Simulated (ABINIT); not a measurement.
# Converging GW for WO3 (P6/mmm) in ABINIT, part 2 of 2

Wanted: a converged G0W0 gap of WO3 (P6/mmm), or an estimate of the limit.

ABINIT 10.8.3; PBEsol and many-body steps on it, plane waves. Known limits of the many-body steps: not at the basis limit; no spin-orbit coupling; coarse k mesh.

So far. Step 3 (Screening, 3×3×4 mesh, 94 bands, screening to 37.6 eV): Local fields lower ε∞ by 3 %. On a Γ-centred mesh this coarse the value itself is usually too large, while a short band sum pulls it down. Step 4 (94 bands, 37.6 eV): The gap on the mesh goes from 0.55 eV to 2.07 eV, a correction of +1.52 eV.

## 6. 121 bands, 50.9 eV

This step: G0W0 on PBEsol, plane waves, norm-conserving pseudopotentials.

File run.abi:

```
acell 3*1.0 Angstrom
rprim 
  7.297999999989 0.000000000003 0.000000000000
  -3.648999999997 6.320253396808 0.000000000000
  0.000000000000 0.000000000000 3.899000000000
ntypat 2
znucl 74 8
natom 12
typat 1 1 1 2 2 2 2 2 2 2 2 2
xred 
  0.500000000000 0.000000000000 0.000000000000
  0.500000000000 0.500000000000 0.000000000000
  0.000000000000 0.500000000000 0.000000000000
  0.500000000000 0.000000000000 0.500000000000
  0.500000000000 0.500000000000 0.500000000000
  0.000000000000 0.500000000000 0.500000000000
  0.212000000000 0.424000000000 0.000000000000
  0.788000000000 0.212000000000 0.000000000000
  0.576000000000 0.788000000000 0.000000000000
  0.788000000000 0.576000000000 0.000000000000
  0.212000000000 0.788000000000 0.000000000000
  0.424000000000 0.212000000000 0.000000000000
pp_dirpath "pseudos"
pseudos "W.upf, O.upf"
ecut 36
ngkpt 3 3 4
nshiftk 1
shiftk 0 0 0
kptopt 1
chksymbreak 0
istwfk *1
occopt 1
irdwfk 1
optdriver 4
nband 121
gwcalctyp 0
ecutsigx 36
symsigma 1
nkptgw 2
kptgw 
  0.0000000000 0.0000000000 0.5000000000
  0.0000000000 0.0000000000 0.0000000000
bdgw 
  47 50
  47 51
ecuteps 1.87
irdscr 1
ppmodel 1
indata_prefix "in"
outdata_prefix "out"
tmpdata_prefix "tmp"
```

Launch:

```bash
$ OMP_NUM_THREADS=1 mpirun -n 4 abinit run.abi > log
```

Numbers of over 12 decimals in the logs are rounded to 6 here.

The program printed:

```text
.Version 10.8.3 of ABINIT. v10.8.2 released Aug 2026.

 Symmetries : space group P6/m m m (#191); Bravais hP (primitive hexag.)
[... echo of the input left out ...]
== DATASET  1 ==================================================================
-   mpi_nproc: 4, omp_nthreads: 1 (-1 if OMP is not activated)

--- !DatasetInfo
iteration_state: {dtset: 1, }
dimensions: {natom: 12, nkpt: 9, mband: 121, nsppol: 1, nspinor: 1, nspden: 1, mpw: 12560, }
cutoff_energies: {ecut:  36.0, pawecutdg:  -1.0, }
electrons: {nelect:   9.60000000E+01, charge:   0.00000000E+00, occopt:   1.00000000E+00, tsmear:   1.00000000E-02, }

 SIGMA: Calculation of the GW corrections

 Based on a program developped by R.W. Godby, V. Olevano, G. Onida, and L. Reining.
 Incorporated in ABINIT by V. Olevano, G.-M. Rignanese, and M. Torrent.
.Using double precision arithmetic ; gwpc =  8

[... cell and pseudopotentials left out ...]
--------------------------------------------------------------------------------

 ==== K-mesh for the wavefunctions ====
 Number of points in the irreducible wedge :     9
[... list of points left out ...]
 Together with 24 symmetry operations and time-reversal symmetry
 yields    36 points in the full Brillouin Zone.

 ==== Q-mesh for screening function ====
 Number of points in the irreducible wedge :     9
[... list of points left out ...]
 Together with 24 symmetry operations and time-reversal symmetry
 yields    36 points in the full Brillouin Zone.

 vcoul_init : cutoff-mode = AUXILIARY_FUNCTION
 q-points for optical limit:   1
     1)      0.000010    0.000020    0.000030
 setmesh: FFT mesh size selected  =    72x   72x   40
          total number of points  =       207360

 Number of electrons calculated from density =   96.0000; Expected =   96.0000
[...]
number of omega for Sigma on real axis              0
 max omega for Sigma on real axis  [eV]           0.00
 zcut for avoiding poles [eV]                     0.10

 EPSILON^-1 parameters (SCR file):
 dimension of the eps^-1 matrix on file            155
 dimension of the eps^-1 matrix used               155
 number of plane-waves for wavefunctions         12469
 number of bands                                   121
 number of q-points in IBZ                           9
 number of frequencies                               2
 number of real frequencies                          1
 number of imag frequencies                          1

 matrix elements of self-energy operator (all in [eV])

 Perturbative Calculation

--- !SelfEnergy_ee
iteration_state: {dtset: 1, }
kpoint     : [   0.000,    0.000,    0.500, ]
spin       : 1
KS_gap     :    2.428
QP_gap     :    3.733
Delta_QP_KS:    1.305
data: !SigmaeeData |
     Band     E0 <VxcDFT>   SigX SigC(E0)      Z dSigC/dE  Sig(E)    E-E0       E
       47   2.822 -20.231 -25.162   5.360   0.744  -0.345 -19.912   0.319   3.142
       48   2.822 -20.231 -25.162   5.360   0.744  -0.345 -19.912   0.319   3.142
       49   5.251 -18.524 -13.603  -2.870   0.792  -0.263 -16.900   1.624   6.874
[...]
--- !SelfEnergy_ee
iteration_state: {dtset: 1, }
kpoint     : [   0.000,    0.000,    0.000, ]
spin       : 1
KS_gap     :    1.430
QP_gap     :    2.728
Delta_QP_KS:    1.297
data: !SigmaeeData |
     Band     E0 <VxcDFT>   SigX SigC(E0)      Z dSigC/dE  Sig(E)    E-E0       E
[...]
50   3.493 -16.538 -11.548  -3.043   0.809  -0.237 -14.964   1.575   5.068
       51   3.493 -16.538 -11.548  -3.043   0.809  -0.237 -14.964   1.575   5.068

== END DATASET(S) ==============================================================
================================================================================

 -outvars: echo values of variables after computation  --------
           etotal      0.0000000000E+00
            nband         121
             nkpt           9
          spgroup         191
 [... the other variables as echoed above ...]

 Calculation completed.
```

It took 11 s on 4 MPI ranks of Arm Neoverse V1, shared host; peak memory 2.5 GiB.

Numbers from this step:

* G0W0 gap on the points computed: 1.784 eV
* starting gap on the mesh: 0.5521 eV
* k of the valence top: 0, 0, 0.5
* k of the conduction bottom: 0, 0, 0
* Z at the valence top: 0.744
* Z at the conduction bottom: 0.809
* least direct G0W0 gap on the computed points: 2.728 eV

Against G0W0 in ABINIT (3×3×4 mesh, 94 bands, screening to 37.6 eV, Godby-Needs plasmon pole), the gap moves by −0.287 eV.

## 7. Screening, 3×3×4 mesh, 159 bands, screening to 67.5 eV

This step: RPA screening on PBEsol, plane waves, norm-conserving pseudopotentials.

Edit run.abi of step 6 so:

```diff
@@ -33,17 +33,8 @@
 irdwfk 1
-optdriver 4
-nband 121
-gwcalctyp 0
-ecutsigx 36
-symsigma 1
-nkptgw 2
-kptgw 
-  0.0000000000 0.0000000000 0.5000000000
-  0.0000000000 0.0000000000 0.0000000000
-bdgw 
-  47 50
-  47 51
-ecuteps 1.87
-irdscr 1
-ppmodel 1
+optdriver 3
+nband 159
+ecuteps 2.48
+inclvkb 2
+awtr 1
+symchi 1
 indata_prefix "in"
```

The program printed:

```text
.Version 10.8.3 of ABINIT. v10.8.2 released Aug 2026.

 Symmetries : space group P6/m m m (#191); Bravais hP (primitive hexag.)
[... echo of the input left out ...]
== DATASET  1 ==================================================================
-   mpi_nproc: 4, omp_nthreads: 1 (-1 if OMP is not activated)

--- !DatasetInfo
iteration_state: {dtset: 1, }
dimensions: {natom: 12, nkpt: 9, mband: 159, nsppol: 1, nspinor: 1, nspden: 1, mpw: 12560, }
cutoff_energies: {ecut:  36.0, pawecutdg:  -1.0, }
[...]
--------------------------------------------------------------------------------
[... chi0 elements left out ...]
 For q-point:  0.000010 0.000020 0.000030
  dielectric constant =  13.2855
  dielectric constant without local fields =  13.7990

  Average fulfillment of the sum rule on Im[epsilon] for q-point    1 :     53.71  [%]
[... wings left out ...]
  q-point number  2        q = ( 0.333333, 0.000000, 0.000000) [r.l.u.]
--------------------------------------------------------------------------------
[... chi0 elements left out ...]
  Average fulfillment of the sum rule on Im[epsilon] for q-point    2 :     64.35  [%]

 [... 7 further q-points ...]
```

Wall time 6.6 min (4 MPI ranks); peak memory 4.1 GiB.

This step gave:

| Property | Result |
| --- | --- |
| ε∞ with local fields, on this mesh, along the program's q direction | 13.29 |
| the same without local fields | 13.80 |
| plasma frequency | 27.13 eV |
| plane waves in the screening matrix | 233 |

## 8. 159 bands, 67.5 eV

This step: G0W0 on PBEsol, plane waves, norm-conserving pseudopotentials.

Edit run.abi of step 7 so:

```diff
@@ -33,8 +33,17 @@
 irdwfk 1
-optdriver 3
+optdriver 4
 nband 159
+gwcalctyp 0
+ecutsigx 36
+symsigma 1
+nkptgw 2
+kptgw 
+  0.0000000000 0.0000000000 0.5000000000
+  0.0000000000 0.0000000000 0.0000000000
+bdgw 
+  47 50
+  47 51
 ecuteps 2.48
-inclvkb 2
-awtr 1
-symchi 1
+irdscr 1
+ppmodel 1
 indata_prefix "in"
```

The program printed:

```text
.Version 10.8.3 of ABINIT. v10.8.2 released Aug 2026.

 Symmetries : space group P6/m m m (#191); Bravais hP (primitive hexag.)
[... echo of the input left out ...]
== DATASET  1 ==================================================================
-   mpi_nproc: 4, omp_nthreads: 1 (-1 if OMP is not activated)

--- !DatasetInfo
iteration_state: {dtset: 1, }
dimensions: {natom: 12, nkpt: 9, mband: 159, nsppol: 1, nspinor: 1, nspden: 1, mpw: 12560, }
cutoff_energies: {ecut:  36.0, pawecutdg:  -1.0, }
[...]
Band     E0 <VxcDFT>   SigX SigC(E0)      Z dSigC/dE  Sig(E)    E-E0       E
[...]
50   3.493 -16.538 -11.548  -3.268   0.809  -0.236 -15.145   1.393   4.887
       51   3.493 -16.538 -11.548  -3.268   0.809  -0.236 -15.145   1.393   4.887

== END DATASET(S) ==============================================================
================================================================================

 -outvars: echo values of variables after computation  --------
           etotal      0.0000000000E+00
            nband         159
             nkpt           9
          spgroup         191
 [... the other variables as echoed above ...]

 Calculation completed.
```

Elapsed: 17 s, on 4 MPI ranks; peak memory 2.6 GiB.

This step gave:

```
G0W0 gap on the points computed              : 1.599 eV
starting gap on the mesh                     : 0.5521 eV
k of the valence top                         : 0, 0, 0.5
k of the conduction bottom                   : 0, 0, 0
least direct G0W0 gap on the computed points : 2.545 eV
```

Against G0W0 in ABINIT (3×3×4 mesh, 121 bands, screening to 50.9 eV, Godby-Needs plasmon pole), the gap moves by −0.185 eV.

## 9. Screening, 3×3×4 mesh, 219 bands, screening to 89.8 eV

This step: RPA screening on PBEsol, plane waves, norm-conserving pseudopotentials.

Edit run.abi of step 8 so:

```diff
@@ -33,17 +33,8 @@
 irdwfk 1
-optdriver 4
-nband 159
-gwcalctyp 0
-ecutsigx 36
-symsigma 1
-nkptgw 2
-kptgw 
-  0.0000000000 0.0000000000 0.5000000000
-  0.0000000000 0.0000000000 0.0000000000
-bdgw 
-  47 50
-  47 51
-ecuteps 2.48
-irdscr 1
-ppmodel 1
+optdriver 3
+nband 219
+ecuteps 3.3
+inclvkb 2
+awtr 1
+symchi 1
 indata_prefix "in"
```

The program printed:

```text
.Version 10.8.3 of ABINIT. v10.8.2 released Aug 2026.

 Symmetries : space group P6/m m m (#191); Bravais hP (primitive hexag.)
[... echo of the input left out ...]
== DATASET  1 ==================================================================
-   mpi_nproc: 4, omp_nthreads: 1 (-1 if OMP is not activated)

--- !DatasetInfo
iteration_state: {dtset: 1, }
dimensions: {natom: 12, nkpt: 9, mband: 219, nsppol: 1, nspinor: 1, nspden: 1, mpw: 12560, }
cutoff_energies: {ecut:  36.0, pawecutdg:  -1.0, }
[...]
--------------------------------------------------------------------------------
[... chi0 elements left out ...]
 For q-point:  0.000010 0.000020 0.000030
  dielectric constant =  13.2899
  dielectric constant without local fields =  13.8183

  Average fulfillment of the sum rule on Im[epsilon] for q-point    1 :     63.64  [%]
[... wings left out ...]
  q-point number  2        q = ( 0.333333, 0.000000, 0.000000) [r.l.u.]
--------------------------------------------------------------------------------
[... chi0 elements left out ...]
  Average fulfillment of the sum rule on Im[epsilon] for q-point    2 :     72.64  [%]

 [... 7 further q-points ...]
```

Elapsed: 11 min, on 4 MPI ranks; peak memory 4.6 GiB.

Numbers from this step:

```yaml
eps_infinity_with_local_fields_on_this_mesh_along_the_program_s_q_direction: 13.29
the_same_without_local_fields: 13.82
plasma_frequency: 27.13 eV
plane_waves_in_the_screening_matrix: 367
```

## 10. 219 bands, 89.8 eV

This step: G0W0 on PBEsol, plane waves, norm-conserving pseudopotentials.

Edit run.abi of step 9 so:

```diff
@@ -33,8 +33,17 @@
 irdwfk 1
-optdriver 3
+optdriver 4
 nband 219
+gwcalctyp 0
+ecutsigx 36
+symsigma 1
+nkptgw 2
+kptgw 
+  0.0000000000 0.0000000000 0.5000000000
+  0.0000000000 0.0000000000 0.0000000000
+bdgw 
+  47 50
+  47 51
 ecuteps 3.3
-inclvkb 2
-awtr 1
-symchi 1
+irdscr 1
+ppmodel 1
 indata_prefix "in"
```

The program printed:

```text
.Version 10.8.3 of ABINIT. v10.8.2 released Aug 2026.

 Symmetries : space group P6/m m m (#191); Bravais hP (primitive hexag.)
[... echo of the input left out ...]
== DATASET  1 ==================================================================
-   mpi_nproc: 4, omp_nthreads: 1 (-1 if OMP is not activated)

--- !DatasetInfo
iteration_state: {dtset: 1, }
dimensions: {natom: 12, nkpt: 9, mband: 219, nsppol: 1, nspinor: 1, nspden: 1, mpw: 12560, }
cutoff_energies: {ecut:  36.0, pawecutdg:  -1.0, }
[...]
Band     E0 <VxcDFT>   SigX SigC(E0)      Z dSigC/dE  Sig(E)    E-E0       E
[...]
50   3.493 -16.538 -11.548  -3.508   0.807  -0.239 -15.342   1.196   4.689
       51   3.493 -16.538 -11.548  -3.508   0.807  -0.239 -15.342   1.196   4.689

== END DATASET(S) ==============================================================
================================================================================

 -outvars: echo values of variables after computation  --------
           etotal      0.0000000000E+00
            nband         219
             nkpt           9
          spgroup         191
 [... the other variables as echoed above ...]

 Calculation completed.
```

Run time: 37 s. Hardware: 4 MPI ranks; peak memory 2.9 GiB.

Numbers from this step:

- G0W0 gap on the points computed: 1.455 eV
- starting gap on the mesh: 0.5521 eV
- k of the valence top: 0, 0, 0.5
- k of the conduction bottom: 0, 0, 0
- least direct G0W0 gap on the computed points: 2.426 eV

Against G0W0 in ABINIT (3×3×4 mesh, 159 bands, screening to 67.5 eV, Godby-Needs plasmon pole), the gap moves by −0.144 eV.

## 11. Screening, 3×3×4 mesh, 302 bands, screening to 116.7 eV

This step: RPA screening on PBEsol, plane waves, norm-conserving pseudopotentials.

Edit run.abi of step 10 so:

```diff
@@ -33,17 +33,8 @@
 irdwfk 1
-optdriver 4
-nband 219
-gwcalctyp 0
-ecutsigx 36
-symsigma 1
-nkptgw 2
-kptgw 
-  0.0000000000 0.0000000000 0.5000000000
-  0.0000000000 0.0000000000 0.0000000000
-bdgw 
-  47 50
-  47 51
-ecuteps 3.3
-irdscr 1
-ppmodel 1
+optdriver 3
+nband 302
+ecuteps 4.29
+inclvkb 2
+awtr 1
+symchi 1
 indata_prefix "in"
```

The program printed:

```text
.Version 10.8.3 of ABINIT. v10.8.2 released Aug 2026.

 Symmetries : space group P6/m m m (#191); Bravais hP (primitive hexag.)
[... echo of the input left out ...]
== DATASET  1 ==================================================================
-   mpi_nproc: 4, omp_nthreads: 1 (-1 if OMP is not activated)

--- !DatasetInfo
iteration_state: {dtset: 1, }
dimensions: {natom: 12, nkpt: 9, mband: 302, nsppol: 1, nspinor: 1, nspden: 1, mpw: 12560, }
cutoff_energies: {ecut:  36.0, pawecutdg:  -1.0, }
[...]
--------------------------------------------------------------------------------
[... chi0 elements left out ...]
 For q-point:  0.000010 0.000020 0.000030
  dielectric constant =  13.2213
  dielectric constant without local fields =  13.8278

  Average fulfillment of the sum rule on Im[epsilon] for q-point    1 :     71.57  [%]
[... wings left out ...]
  q-point number  2        q = ( 0.333333, 0.000000, 0.000000) [r.l.u.]
--------------------------------------------------------------------------------
[... chi0 elements left out ...]
  Average fulfillment of the sum rule on Im[epsilon] for q-point    2 :     79.02  [%]

 [... 7 further q-points ...]
```

Run time: 22 min. Hardware: 4 MPI ranks; peak memory 5.6 GiB.

Numbers from this step:

```
ε∞ with local fields, on this mesh, along the program's q direction : 13.22
the same without local fields                                       : 13.83
plasma frequency                                                    : 27.13 eV
plane waves in the screening matrix                                 : 547
```

## 12. 302 bands, 116.7 eV

This step: G0W0 on PBEsol, plane waves, norm-conserving pseudopotentials.

Edit run.abi of step 11 so:

```diff
@@ -33,8 +33,17 @@
 irdwfk 1
-optdriver 3
+optdriver 4
 nband 302
+gwcalctyp 0
+ecutsigx 36
+symsigma 1
+nkptgw 2
+kptgw 
+  0.0000000000 0.0000000000 0.5000000000
+  0.0000000000 0.0000000000 0.0000000000
+bdgw 
+  47 50
+  47 51
 ecuteps 4.29
-inclvkb 2
-awtr 1
-symchi 1
+irdscr 1
+ppmodel 1
 indata_prefix "in"
```

The program printed:

```text
.Version 10.8.3 of ABINIT. v10.8.2 released Aug 2026.

 Symmetries : space group P6/m m m (#191); Bravais hP (primitive hexag.)
[... echo of the input left out ...]
== DATASET  1 ==================================================================
-   mpi_nproc: 4, omp_nthreads: 1 (-1 if OMP is not activated)

--- !DatasetInfo
iteration_state: {dtset: 1, }
dimensions: {natom: 12, nkpt: 9, mband: 302, nsppol: 1, nspinor: 1, nspden: 1, mpw: 12560, }
cutoff_energies: {ecut:  36.0, pawecutdg:  -1.0, }
[...]
Band     E0 <VxcDFT>   SigX SigC(E0)      Z dSigC/dE  Sig(E)    E-E0       E
[...]
50   3.493 -16.538 -11.548  -3.709   0.804  -0.244 -15.508   1.030   4.524
       51   3.493 -16.538 -11.548  -3.709   0.804  -0.244 -15.508   1.030   4.524

== END DATASET(S) ==============================================================
================================================================================

 -outvars: echo values of variables after computation  --------
           etotal      0.0000000000E+00
            nband         302
             nkpt           9
          spgroup         191
 [... the other variables as echoed above ...]

 Calculation completed.
```

Run time: 95 s. Hardware: 4 MPI ranks; peak memory 3.9 GiB; 6.3 min of CPU time.

This step gave:

```yaml
g0w0_gap_on_the_points_computed: 1.377 eV
starting_gap_on_the_mesh: 0.5521 eV
k_of_the_valence_top: 0, 0, 0.5
k_of_the_conduction_bottom: 0, 0, 0
least_direct_g0w0_gap_on_the_computed_points: 2.344 eV
```

Against G0W0 in ABINIT (3×3×4 mesh, 219 bands, screening to 89.8 eV, Godby-Needs plasmon pole), the gap moves by −0.078 eV.

## 13. The runs together

Times are wall times on 4 MPI ranks of Arm Neoverse V1, shared host, good to a factor of about two. A run's time includes the screening step that it read.

```csv
run,mesh,bands,screening cutoff (eV),DFT gap (eV),gap on the mesh (eV),direct (eV),ε∞ used,time
"94 bands, 37.6 eV",3×3×4,94,37.6,0.552,2.071,3.033,13.21,2.7 min
"121 bands, 50.9 eV",3×3×4,121,50.9,0.552,1.784,2.728,13.26,4.2 min
"159 bands, 67.5 eV",3×3×4,159,67.5,0.552,1.599,2.545,13.29,6.9 min
"219 bands, 89.8 eV",3×3×4,219,89.8,0.552,1.455,2.426,13.29,12 min
"302 bands, 116.7 eV",3×3×4,302,116.7,0.552,1.377,2.344,13.22,24 min
```

## 14. Results

- 94 bands, 37.6 eV: 2.071 eV
- 121 bands, 50.9 eV: 1.784 eV
- 159 bands, 67.5 eV: 1.599 eV
- 219 bands, 89.8 eV: 1.455 eV
- 302 bands, 116.7 eV: 1.377 eV
- known limits: not at the basis limit; no spin-orbit coupling; coarse k mesh

What this shows: From the first rung to the last the gap moves by −0.69 eV for 8.7 times the time. In the G0W0 runs levels were corrected at 2 k points alone, so a gap called «on the mesh» is the least over those, and an edge elsewhere would be missed. The 3×3×4 mesh is coarse for this cell, which bears on the long-range parts of exchange and screening. The many-body steps are scalar-relativistic: spin-orbit coupling is not in them.

[Paths, hosts, dates, memory and timing lines, banners, echoed tables and standing remarks are left out of the program output.]

[Logs are printed without paths, hosts, clocks, repeated set-up lines and the standing remarks that a program may print on its own settings, such as how far it seeks lower states.]

[Runs of the session that timed out or met a known fault of the program may be left out.]

[Hosts, paths, dates, database ids (printed as entryN), source tags and the programs' standing remarks are cut or masked in the printed files.]

[G0W0 gaps are taken among the corrected bands and points alone; a level outside them can change the order at an edge.]

[Where the unnamed code stands beside ABINIT at settings called matched, ABINIT's density can come from a denser mesh and the files from another edition; pairs whose starting gaps differed by over 0.03 eV were left out, so agreement reads better than it is.]
